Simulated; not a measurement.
## SrLaAlO4 (I4mm): the host for defect calculations

Before any defect goes in: SrLaAlO4 (I4mm) at rest, and how it screens a charge.

Method: plane-wave PAW DFT, PBEsol; relaxation of the host's cell and atoms; PAW set soft_1, in the first sound run; inputs show where later runs differ.

## Step 1: The structure

The structure is tetragonal, space group I4mm (No. 107). Conventional cell: a = 3.802 Å, b = 3.802 Å, c = 12.573 Å, α = 90.00°, β = 90.00°, γ = 90.00°. Nearest to Sr lie 9 O at 2.48 to 2.70 Å. Nearest to La lie 9 O at 2.44 to 2.70 Å. Nearest to Al lie 6 O at 1.90 to 2.07 Å. Nearest to O lie 1 Al at 2.07 Å and 1 Sr at 2.48 Å and 4 La at 2.70 Å. Nearest to O lie 1 Al at 2.01 Å and 1 La at 2.44 Å and 4 Sr at 2.70 Å. O has 2 Al at 1.90 Å and 2 La at 2.57 Å and 2 Sr at 2.65 Å nearest. Farther neighbours and most contacts between anions are not listed.

## Step 2: Host cell relaxation

Cell and atoms are relaxed together, until forces and stress fall under their thresholds.

Contents of cell/input.yaml:

```yaml
crystal:
  lattice:
    - [-1.900861, 1.900861, 6.286267]
    - [1.900861, -1.900861, 6.286267]
    - [1.900861, 1.900861, -6.286267]
  atoms:
    - { symbol: Sr, position: [0.642178, 0.642178, 0.0] }
    - { symbol: La, position: [0.358092, 0.358092, 0.0] }
    - { symbol: Al, position: [0.004376, 0.004376, 0.0] }
    - { symbol: O, position: [0.8394, 0.8394, 0.0] }
    - { symbol: O, position: [0.164277, 0.164277, 0.0] }
    - { symbol: O, position: [0.995839, 0.495839, 0.5] }
    - { symbol: O, position: [0.495839, 0.995839, 0.5] }
basis:
  ecutwfc: 420
  xc_grid: 2
hamiltonian:
  xc: pbesol
  pseudopotentials: { kind: paw, paw: { folder: soft_1 }, xc_functional: pbe }
kpoints:
  mp_grid: { grid: [10, 10, 10] }
scf:
  occupations: { method: fixed }
  max_iter: 100
relax:
  f_tol: 0.005
  max_steps: 60
  cell: {}
output:
  forces: true
  stress: true
checkpoint:
  write: "../cell.run"
  compress: false
  write_wavefunctions: false
  write_every: 100000
```

The run is started by

```sh
dft run input.yaml --threads 4 --pin off --max-ram 15073MiB --backend cpu --events-out ev --progress --plain --runs-dir out
```

Numbers of over 12 decimals in the logs are rounded to 6 here.

Log:

```text
[... repeated set-up lines and file paths are left out, and long positions are rounded to six places ...]
basis.fft_grid_basis auto: the FFT boxes are laid along the combinations [[1, 0, 1], [0, 1, 1], [0, 0, 1]] of the cell's own vectors, 3.802, 3.802 and 6.837 Å long. The dense box has 27×27×48 points. [...]
Engine: dft, aarch64-unknown-linux-gnu
Pseudopotentials: kind: paw
Pseudopotential: Sr, paw, valence charge 10, recommended cutoff 420 eV (normal), soft_1/Sr.paw
Pseudopotential: La, paw, valence charge 11, recommended cutoff 420 eV (normal), soft_1/La.paw
Pseudopotential: Al, paw, valence charge 3, recommended cutoff 420 eV (normal), soft_1/Al.paw
Pseudopotential: O, paw, valence charge 6, recommended cutoff 420 eV (normal), soft_1/O.paw
Functional definition: PBEsol
  exchange = pbesol_x
  correlation = pbesol_c
Crystal: 7 atoms, lattice volume = 90.856 Å³
Basis set: ecut = 420 eV, 1777 PW (Γ), FFT grids on a1+a3, a2+a3, a3, exchange–correlation on 54×54×96 points (8 copies of the dense FFT grid, shifted against one another)
Bands: 31, of which v1, the nominal top of the filled ones, is band 24 counted from 1 (23 counted from 0)
Symmetry: 8 space group operations
Space group: I4mm (ITA 107), of the structure as read, at distance tolerance 4.5e-5 Å
k-points: 102 of 1000 (time reversal used)
Non-local potential: Sr, projectors of the file, l = 0: 3, l = 1: 2, l = 2: 2
Non-local potential: La, projectors of the file, l = 0: 3, l = 1: 2, l = 2: 2, l = 3: 3
Non-local potential: Al, projectors of the file, l = 0: 2, l = 1: 2, l = 2: 1
Non-local potential: O, projectors of the file, l = 0: 2, l = 1: 2, l = 2: 1
PAW form: soft (Blöchl's): semilocal exchange-correlation on the pseudo side does not see the compensation charge
PAW frozen core: Sr, regenerated for the run's functional, and the local potential with it (the file was generated under x = pbe(κ = 0.804, μ = 0.219515), c = pbe(β = 0.066725))
PAW frozen core: La, regenerated for the run's functional, and the local potential with it (the file was generated under x = pbe(κ = 0.804, μ = 0.219515), c = pbe(β = 0.066725))
PAW frozen core: Al, regenerated for the run's functional, and the local potential with it (the file was generated under x = pbe(κ = 0.804, μ = 0.219515), c = pbe(β = 0.066725))
PAW frozen core: O, regenerated for the run's functional, and the local potential with it (the file was generated under x = pbe(κ = 0.804, μ = 0.219515), c = pbe(β = 0.066725))
PAW one-centre angular grid: Sr, 110 points (default); XC on 64 Gauss nodes
PAW one-centre angular grid: La, 590 points (default); XC on 64 Gauss nodes
PAW one-centre angular grid: Al, 110 points (default); XC on 64 Gauss nodes
PAW one-centre angular grid: O, 110 points (default); XC on 64 Gauss nodes
Initial density: superposition of atomic densities (chi_scale 0.1, normalization cell, long waves kept (reshape's long-wave potential 0.15 eV rms))
Initial wavefunctions: pseudopotential atomic-orbital guess
Functional: x = pbesol(κ = 0.804, μ = 0.123457), c = pbesol(β = 0.046)
SCF iter   1: F=—  HF=-12435.431784 eV  |F-HF|=—  |Δ(HF+E_count)|=         —  Δρ=6.69e-2  dr2=5.70e0  ethr=3.10e-3  ⟨swp⟩=4.9  Hψ=13934  notcnv=0  defer=200
preconditioner: auto → Resta (q_TF=auto, 2.453 Å⁻¹)  ε∞=6.3  [insulator: Δε(μ)=1.377 eV  Ē_g=11.175 eV  n_scr=24 (ndim 8)  ℏωp=25.8 eV  f_vac=0.000  ε∞_Penn≈6.3]
SCF iter   2: F=—  HF=-12434.421464 eV  |F-HF|=—  |Δ(HF+E_count)|=    1.01e0  Δρ=3.09e-2  dr2=1.40e0  ethr=3.10e-3  ⟨swp⟩=3.6  Hψ=6825  notcnv=0  defer=328
SCF iter   3: F=—  HF=-12434.166107 eV  |F-HF|=—  |Δ(HF+E_count)|=   2.55e-1  Δρ=1.72e-2  dr2=4.09e-1  ethr=2.92e-3  ⟨swp⟩=2.5  Hψ=4684  notcnv=0  defer=143
automatic band count: iteration 3 solves 30 bands in place of 31: the levels show a gap, and the empty bands left out lie too high to hold charge; the band table lists the bands solved (type scf.n_extra_bands for more)
SCF iter   4: F=—  HF=-12434.057493 eV  |F-HF|=—  |Δ(HF+E_count)|=   1.09e-1  Δρ=5.80e-3  dr2=2.93e-2  ethr=8.51e-4  ⟨swp⟩=3.1  Hψ=6370  notcnv=0  defer=268
SCF iter   5: F=—  HF=-12434.054987 eV  |F-HF|=—  |Δ(HF+E_count)|=   2.51e-3  Δρ=3.62e-3  dr2=8.83e-3  ethr=6.10e-5  ⟨swp⟩=2.8  Hψ=5487  notcnv=0  defer=283
automatic band count: iteration 5 solves 29 bands in place of 30: the levels show a gap, and the empty bands left out lie too high to hold charge; the band table lists the bands solved (type scf.n_extra_bands for more)
SCF iter   6: F=—  HF=-12434.053691 eV  |F-HF|=—  |Δ(HF+E_count)|=   1.30e-3  Δρ=6.48e-4  dr2=3.64e-4  ethr=1.84e-5  ⟨swp⟩=2.1  Hψ=4828  notcnv=0  defer=293
SCF iter   7: F=—  HF=-12434.053773 eV  |F-HF|=—  |Δ(HF+E_count)|=   8.24e-5  Δρ=2.70e-4  dr2=8.46e-5  ethr=7.58e-7  ⟨swp⟩=2.5  Hψ=5475  notcnv=0  defer=305
SCF iter   8: F=—  HF=-12434.053875 eV  |F-HF|=—  |Δ(HF+E_count)|=   1.02e-4  Δρ=2.49e-4  dr2=4.52e-5  ethr=1.76e-7  ⟨swp⟩=2.0  Hψ=5170  notcnv=0  defer=261
SCF iter   9: F=—  HF=-12434.053870 eV  |F-HF|=—  |Δ(HF+E_count)|=   5.29e-6  Δρ=2.78e-5  dr2=1.03e-6  ethr=9.41e-8  ⟨swp⟩=2.0  Hψ=4599  notcnv=0  defer=305
SCF iter  10: F=-12434.053870 eV  HF=-12434.053870 eV  |F-HF|=7.20e-9  |Δ(HF+E_count)|=   3.15e-7  Δρ=8.38e-6  dr2=5.58e-8  ethr=2.08e-10  ⟨swp⟩=4.0  Hψ=15377  notcnv=0
SCF 1 converged in 10 iterations: F = -12434.053870 eV  dr2 = 5.58e-8
  greatest PAW one-centre occupation: 0.986 electrons in one spin orbital (limit 2), on the Sr atom at site 0 (counted from 0), in its partial waves of l = 0
relax step   1: F+E_penalty+E_count = -12434.05386990 eV  Δ(F+E_penalty+E_count) = +0.000e0 eV  max|allowed force component| = 1.617e-1 eV/Å  Δτ_max = 0.0000 Å  P = -5.783 GPa  Ω = 90.856 Å³  (10 SCF iters, dr2 threshold 1.00e-7 eV, accepted)
[... the SCF cycles and remarks between the steps are left out from here to the last step ...]
relax step   2: F+E_penalty+E_count = -12434.06036688 eV  Δ(F+E_penalty+E_count) = -6.497e-3 eV  max|allowed force component| = 1.024e0 eV/Å  Δτ_max = 0.0416 Å  P = +2.183 GPa  Ω = 86.596 Å³  energy of the carried Pulay correction = +9.277e-3 eV  (7 SCF iters, dr2 threshold 7.00e-7 eV, rejected (line search))
relax step   3: F+E_penalty+E_count = -12434.12021426 eV  Δ(F+E_penalty+E_count) = -6.634e-2 eV  max|allowed force component| = 1.900e-1 eV/Å  Δτ_max = 0.0103 Å  P = -0.774 GPa  Ω = 87.903 Å³  energy of the carried Pulay correction = +6.384e-3 eV  (11 SCF iters, accepted)
relax step   4: F+E_penalty+E_count = -12434.12366015 eV  Δ(F+E_penalty+E_count) = -3.446e-3 eV  max|allowed force component| = 5.686e-2 eV/Å  Δτ_max = 0.0115 Å  P = +0.045 GPa  Ω = 87.478 Å³  energy of the carried Pulay correction = +7.319e-3 eV  (6 SCF iters, dr2 threshold 7.00e-7 eV, accepted)
relax step   5: F+E_penalty+E_count = -12434.12404253 eV  Δ(F+E_penalty+E_count) = -3.824e-4 eV  max|allowed force component| = 3.752e-2 eV/Å  Δτ_max = 0.0025 Å  P = +0.034 GPa  Ω = 87.474 Å³  energy of the carried Pulay correction = +7.329e-3 eV  (5 SCF iters, dr2 threshold 2.91e-7 eV, accepted)
relax step   6: F+E_penalty+E_count = -12434.12416520 eV  Δ(F+E_penalty+E_count) = -1.227e-4 eV  max|allowed force component| = 3.422e-2 eV/Å  Δτ_max = 0.0061 Å  P = -0.004 GPa  Ω = 87.476 Å³  energy of the carried Pulay correction = +7.324e-3 eV  (5 SCF iters, dr2 threshold 1.04e-7 eV, accepted)
relax step   7: F+E_penalty+E_count = -12434.12420506 eV  Δ(F+E_penalty+E_count) = -3.986e-5 eV  max|allowed force component| = 1.671e-2 eV/Å  Δτ_max = 0.0044 Å  P = -0.009 GPa  Ω = 87.498 Å³  energy of the carried Pulay correction = +7.276e-3 eV  (5 SCF iters, dr2 threshold 7.32e-8 eV, accepted)
relax step   8: F+E_penalty+E_count = -12434.12424750 eV  Δ(F+E_penalty+E_count) = -4.244e-5 eV  max|allowed force component| = 9.095e-3 eV/Å  Δτ_max = 0.0014 Å  P = +0.007 GPa  Ω = 87.487 Å³  energy of the carried Pulay correction = +7.301e-3 eV  (5 SCF iters, dr2 threshold 1.74e-8 eV, accepted)
relax step   9: F+E_penalty+E_count = -12434.12424601 eV  Δ(F+E_penalty+E_count) = +1.484e-6 eV  max|allowed force component| = 7.741e-4 eV/Å  Δτ_max = 0.0005 Å  P = +0.001 GPa  Ω = 87.490 Å³  energy of the carried Pulay correction = +7.294e-3 eV  (4 SCF iters, dr2 threshold 5.17e-9 eV, accepted)
relax step  10: F+E_penalty+E_count = -12434.11842491 eV  Δ(F+E_penalty+E_count) = +5.821e-3 eV  max|allowed force component| = 9.287e-4 eV/Å  Δτ_max = 0.0000 Å  P = -0.133 GPa  Ω = 87.490 Å³  stress off target by 1.35e-1 GPa  SCF on the basis re-selected at this cell (its energy is not comparable with the rows above)  (7 SCF iters)
relax step  11: F+E_penalty+E_count = -12434.11867180 eV  Δ(F+E_penalty+E_count) = -2.469e-4 eV  max|allowed force component| = 4.511e-3 eV/Å  Δτ_max = 0.0004 Å  P = +0.054 GPa  Ω = 87.388 Å³  energy of the carried Pulay correction = +2.240e-4 eV  (4 SCF iters, dr2 threshold 4.55e-8 eV, accepted)
relax step  12: F+E_penalty+E_count = -12434.11861296 eV  Δ(F+E_penalty+E_count) = +5.884e-5 eV  max|allowed force component| = 1.043e-3 eV/Å  Δτ_max = 0.0003 Å  P = +0.000 GPa  Ω = 87.418 Å³  energy of the carried Pulay correction = +1.582e-4 eV  (4 SCF iters, dr2 threshold 7.94e-9 eV, accepted)
iter 1 solved again at ethr=5.06e-7 eV; its pass at ethr=3.10e-3 eV (dr2=2.43e-4 eV) is discarded
SCF iter   1: F=—  HF=-12434.118368 eV  |F-HF|=—  |Δ(HF+E_count)|=         —  Δρ=7.16e-6  dr2=1.82e-8  ethr=5.06e-7  ⟨swp⟩=4.0  Hψ=23872  notcnv=0  defer=506
eigensolver tolerance schedule: the retry pair's looser diagonalisation over-reported the residual by 13339.21 of it (diagonalisation noise at an unbounded share of the residual, at the tolerance the schedule requests for it); [...]
SCF iter   2: F=—  HF=-12434.118453 eV  |F-HF|=—  |Δ(HF+E_count)|=   8.55e-5  Δρ=4.11e-6  dr2=8.75e-9  ethr=3.80e-11  ⟨swp⟩=4.0  Hψ=8624  notcnv=0  defer=460
SCF iter   3: F=—  HF=-12434.118453 eV  |F-HF|=—  |Δ(HF+E_count)|=  3.82e-10  Δρ=2.13e-6  dr2=1.70e-9  ethr=1.82e-11  ⟨swp⟩=2.0  Hψ=3967  notcnv=0  defer=460
SCF iter   4: F=—  HF=-12434.118453 eV  |F-HF|=—  |Δ(HF+E_count)|=  3.89e-10  Δρ=5.00e-7  dr2=1.89e-10  ethr=3.53e-12  ⟨swp⟩=2.2  Hψ=4480  notcnv=0  defer=460
SCF iter   5: F=-12434.118453 eV  HF=-12434.118453 eV  |F-HF|=5.09e-11  |Δ(HF+E_count)|=  1.09e-11  Δρ=2.59e-7  dr2=6.67e-11  ethr=1.00e-12  ⟨swp⟩=5.0  Hψ=12177  notcnv=0
SCF 13 converged in 5 iterations: F = -12434.118453 eV  dr2 = 6.67e-11
relax step  13: F+E_penalty+E_count = -12434.11845335 eV  Δ(F+E_penalty+E_count) = +1.596e-4 eV  max|allowed force component| = 1.061e-3 eV/Å  Δτ_max = 0.0000 Å  P = -0.001 GPa  Ω = 87.418 Å³  stress off target by 1.58e-3 GPa  SCF on the basis re-selected at this cell (its energy is not comparable with the rows above)  (5 SCF iters)
basis re-selected at this cell: Δ(F+E_penalty+E_count) = +1.596e-4 eV, ΔP = -0.002 GPa vs the last step (what re-selecting the basis moved, of the pressure what is left beyond the Pulay correction that the steps carried, after the strain that the cell walked [...]
SCF converged after 5 iterations
Free energy (F): -12434.118453 eV
Harris-Foulkes:  -12434.118453 eV  (|F-HF|=5.09e-11)
Internal energy: -12434.118453 eV  (E = F + TS)
E sigma→0 (E₀):  -12434.118453 eV
Fermi energy:    9.995316 eV
--- Per-component energies (eV) ---
  E_band       = 10.920538
  E_kinetic    = 1129.771589
  E_local      = -1965.516913  (includes V_loc(G=0)·N_el)
  E_nonlocal   = 542.872650
  E_hartree    = 650.625309
  E_xc         = -643.869501
  E_vxc        = -703.058822  (∫ρ·V_xc dr)
  E_paw        = -9053.670058  (= ΣΔE_a)
  E_vpaw       = -294.401732  (= ΣTr[D̂ρ^β])
  E_aug_tail   = 0.003066  (compensation charges beyond the density's cutoff)
  E_ewald      = -3094.798269
  E_core_change = 0.463675  (= ΣΔE_core)
  E_smearing   = -0.000000  (= −TS)
  E_closure    = -0.000000  (closes the sum)
  Σ components = -12434.118453   (vs F -12434.118453, Δ=0.00e0)
--- Forces (eV/Å), atoms counted from 1 ---
  atom   1  Sr     0.00000000     0.00000000     0.00106084
  atom   2  La    -0.00000000     0.00000000    -0.00075887
  atom   3  Al    -0.00000000     0.00000000    -0.00019556
  atom   4  O      0.00000000     0.00000000    -0.00035855
  atom   5  O     -0.00000000     0.00000000    -0.00047739
  atom   6  O      0.00000000     0.00000000     0.00036468
  atom   7  O     -0.00000000    -0.00000000     0.00036468
  max |Σ_I F_I| component: 1.73e-7 eV/Å
--- Stress (GPa, compression-positive) ---
       -0.001584      -0.000000       0.000000
       -0.000000      -0.001584       0.000000
        0.000000       0.000000      -0.001297
  P = ⅓ Tr σ = -0.0015 GPa (-0.015 kbar)
--- Relaxed structure (11 steps of the walk, 10 accepted, 2 SCFs on fresh bases) ---
  F+E_penalty+E_count = -12434.11845335 eV   max|allowed force component| = 1.061e-3 eV/Å   (the final SCF, on the basis selected at the relaxed cell)
  cell:  # Å, volume = 87.4183 Å³
    - [-1.876446, 1.876446, 6.206831]
    - [1.876446, -1.876446, 6.206831]
    - [1.876446, 1.876446, -6.206831]
  atoms:
    - { symbol: Sr, position: [0.642205, 0.642205, 0] }
    - { symbol: La, position: [0.358215, 0.358215, 0] }
    - { symbol: Al, position: [0.005051, 0.005051, 0] }
    - { symbol: O, position: [0.838838, 0.838838, 0] }
    - { symbol: O, position: [0.163900, 0.163900, 0] }
    - { symbol: O, position: [0.995896, 0.495896, 0.500000] }
    - { symbol: O, position: [0.495896, 0.995896, 0.500000] }
```

Run time: 86 s. Hardware: 4 threads of Arm Neoverse V1, shared host; peak memory 0.62 GiB.

Step by step:

| step | energy less that of the first step (eV) | largest force component (eV/Å) | pressure (GPa) | volume (Å³) |
| --- | --- | --- | --- | --- |
| 1 | 0.0000 | 0.1617 | -5.78 | 90.86 |
| 2 | -0.0065 | 1.0240 | 2.18 | 86.60 |
| 3 | -0.0663 | 0.1900 | -0.77 | 87.90 |
| 4 | -0.0698 | 0.0569 | 0.05 | 87.48 |
| 5 | -0.0702 | 0.0375 | 0.03 | 87.47 |
| 6 | -0.0703 | 0.0342 | 0.00 | 87.48 |
| 7 | -0.0703 | 0.0167 | -0.01 | 87.50 |
| 8 | -0.0704 | 0.0091 | 0.01 | 87.49 |
| 9 | -0.0704 | 0.0008 | 0.00 | 87.49 |
| 10 | -0.0646 | 0.0009 | -0.13 | 87.49 |
| 11 | -0.0648 | 0.0045 | 0.05 | 87.39 |
| 12 | -0.0647 | 0.0010 | 0.00 | 87.42 |
| 13* | -0.0646 | 0.0011 | 0.00 | 87.42 |

Relaxation steps marked * repeat the geometry before them on a plane-wave basis chosen anew for their cell, so energy and pressure can jump there. The log counts 2 steps on a newly chosen plane-wave basis, not all of them marked here; energy and pressure can jump at such steps. Relaxation step 2 was tried and not accepted.

Forces are held to the 8 operations that the run works with; a distortion that breaks them can't arise in this run.

| conventional cell, symmetrised | before | after | change |
| --- | --- | --- | --- |
| a (Å) | 3.802 | 3.753 | -1.3 % |
| b (Å) | 3.802 | 3.753 | -1.3 % |
| c (Å) | 12.573 | 12.414 | -1.3 % |
| volume (Å³/atom) | 12.98 | 12.49 | -3.8 % |

This step gave:

```yaml
pressure: -0.001489 GPa
```

The relaxation ends with a largest force component of 0.0011 eV/Å and a pressure of 0.00 GPa.

(Part 1 of 4 ends here.)

[Logs are printed without paths, hosts, clocks, repeated set-up lines and the standing remarks that a program may print on its own settings, such as how far it seeks lower states.]

[Hosts, paths, dates, database ids (printed as entryN), source tags and the programs' standing remarks are cut or masked in the printed files.]

[Runs of the host that timed out are not shown.]

[For some hosts the program warned that the k-mesh of the response run may be too coarse for force constants and the static dielectric constant; such warnings are not always shown.]
